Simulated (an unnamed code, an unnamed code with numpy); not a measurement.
## Ga2AsP: pressure against V/V0, fitted and tested on a withheld row

System: Ga2AsP, 2 Ga, 1 P and 1 As in the cell, space group R3m. Cell as run: a = 6.797, b = 6.797, c = 6.797 Å, angles 33.5, 33.5, 33.5°, 4 atoms. From the study “Ga2AsP: band edges against volume”.

Method: DFT PBEsol, scalar-relativistic, plane waves, PAW (unnamed code). Settings shared by all rows: cutoff 420 eV, 9×9×9 k-mesh. A parabola through the 3 points from -3.9 to 2.5 GPa with the conduction minimum at Γ gives a gap of 0.95 eV and a slope of 85 meV/GPa at zero pressure. Semilocal functionals usually give gaps that are too small, and light masses that are too light along with them. Spin–orbit coupling is left out, which can shift and split bands of the heavier elements.

Computed values, one withheld:

```
V/V0  pressure (GPa)
0.85           17.93
 0.9           10.24
0.94               ?
0.97            2.50
1.03           -2.12
1.06           -3.90
```

What pressure should the row at V/V0 = 0.94 hold? Fit a suitable law to the other rows.

**Law.** The bulk modulus is B = −dP/d ln V, and it changes with volume, so the pressure is fitted as a parabola in u = ln(V/0.97). In symbols, P = c0 + c1 u + c2 u², with pressure in GPa.

**Fit.** Least squares on 5 rows gives c0 = 2.4563, c1 = -89.5048 and c2 = 207.327.

```
V/V0          u  computed     fit  computed − fit
0.85   -0.13206     17.93  17.892           0.038
 0.9  -0.074901     10.24  10.323          -0.083
0.97          0      2.50   2.456           0.044
1.03   0.060018     -2.12  -2.169           0.049
1.06   0.088728     -3.90  -3.853          -0.047
```

At V = 0.97, where u = 0, the slope gives B = −dP/d ln V = 89.5 GPa. The fit crosses zero pressure at u = 0.0295, V = 0.999.

**Prediction.** At V/V0 = 0.94, u = -0.031416, so the law predicts 5.473 GPa. The computed value is 5.46 GPa, 0.013 below the prediction (0.2 % of it). The row lies between fitted rows, so this is an interpolation. The miss is smaller than the rms residual of the fit, 0.055.

Wall times in the study that this comes from, which may hold more runs than are used here (unnamed code, PBEsol, Ga2AsP, 4 atoms, cutoff 420 eV), all on 4 threads of Arm Neoverse V2, shared host:

| run | k-mesh | dense mesh | runs | wall time |
| --- | --- | --- | --- | --- |
| SCF | 6×6×6 | – | 1 | 1.8 s |
| cell relaxation | 9×9×9 | – | 8 | 14 to 22 s each |
| SCF, dense-mesh levels and bands, from a saved state | 9×9×9 | 12×12×12 | 4 | 13 to 14 s each |
| SCF and states at listed k-points, from a saved state | 9×9×9 | – | 13 | 4.1 to 13 s each |
| SCF, dense-mesh levels and bands, from a saved state | 9×9×9 | 18×18×18 | 2 | 25 to 27 s each |

[Launcher and loader lines and one remark on files are left out of these logs.]

[Logs are printed without paths, hosts, clocks, repeated set-up lines and the standing remarks that a program may print on its own settings, such as how far it seeks lower states.]

[Hosts, paths, dates, database ids (printed as entryN), source tags and the programs' standing remarks are cut or masked in the printed files.]
